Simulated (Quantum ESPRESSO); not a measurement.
**Angle-resolved view of monolayer T-GeI2, strain +4 %**

The cell holds 3 atoms: 2 I and 1 Ge. Its edges and angles: a = 4.295 Å, b = 4.295 Å, c = 18.395 Å, α = 90.0°, β = 90.0°, γ = 120.0°. It derives from GeI2. How the cell was made: sheets cut from a layered crystal; 1 sheet; biaxial strain (%): 4.; then relaxed. Regions: L1, 1 atom (1 I); L2, 1 atom (1 Ge); L3, 1 atom (1 I). Vacuum lies along c.

```yaml
method: DFT, PBEsol, plane waves, ultrasoft GBRV pseudopotentials, scalar-relativistic
program: Quantum ESPRESSO 7.5
settings_of_one_run: cutoff 544.2 eV, 6×6×1 k-mesh, fd occupations, smearing width 0.02 eV, gbrv-pbesol-1.5, 22 bands, spectral half width 0.15 eV, supercell matrix ([1, 0, 0], [0, 1, 0], [0, 0, 1]), primitive lattice ([4.2952, 0.0, 0.0], [-2.1476, 3.719751, 0.0], [0.0, 0.0, 18.395002]) Å, weights of the smooth orbitals' plane-wave coefficients, renormalised
notes: Spin–orbit coupling is left out, which matters for the heavy atoms here. The affinity uses the Kohn–Sham gap, which is too small, so the true affinity is lower and the true ionisation potential usually higher.
ionisation_potential: 5.97 eV
electron_affinity_kohn_sham: 4.05 eV
```

The valence top of monolayer T-GeI2, strain +4 % lies 5.97 eV below the vacuum and the lowest empty level 4.05 eV. The gap on the path is indirect, from a point between K and Γ to Γ.

Wall times in the study that this comes from, which may hold more runs than are used here (GeI2, 3 atoms, cutoff 544.2 eV), on shared hosts:

| program | run | level | k-mesh | hardware | wall time |
| --- | --- | --- | --- | --- | --- |
| Quantum ESPRESSO's pw.x | relaxation of atoms | PBEsol+D3(BJ) | 6×6×1 | 4 MPI ranks of Intel Xeon at 2.70GHz | 90 s |
| Quantum ESPRESSO's pw.x | SCF | PBEsol | 6×6×1 | 4 MPI ranks of Intel Xeon at 2.70GHz | 27 s |
| Quantum ESPRESSO's pp.x and average.x | post-processing | PBEsol | 6×6×1 | 1 thread of Intel Xeon at 2.70GHz | 4.1 s |
| Quantum ESPRESSO's pw.x | bands at fixed density | PBEsol | – | 4 MPI ranks of Intel Xeon at 2.70GHz | 60 s |

Each time is that of one step. Some steps read the files of earlier runs, which need not all be listed here.

[Logs are printed without paths, hosts, clocks, repeated set-up lines and the standing remarks that a program may print on its own settings, such as how far it seeks lower states.]

[Hosts, paths, dates, database ids (printed as entryN), source tags and the programs' standing remarks are cut or masked in the printed files.]

[Maps of the electrostatic potential energy from the unnamed code leave out the sawtooth potential of an applied field or a dipole correction, so their vacuum need not be flat; work functions include it.]
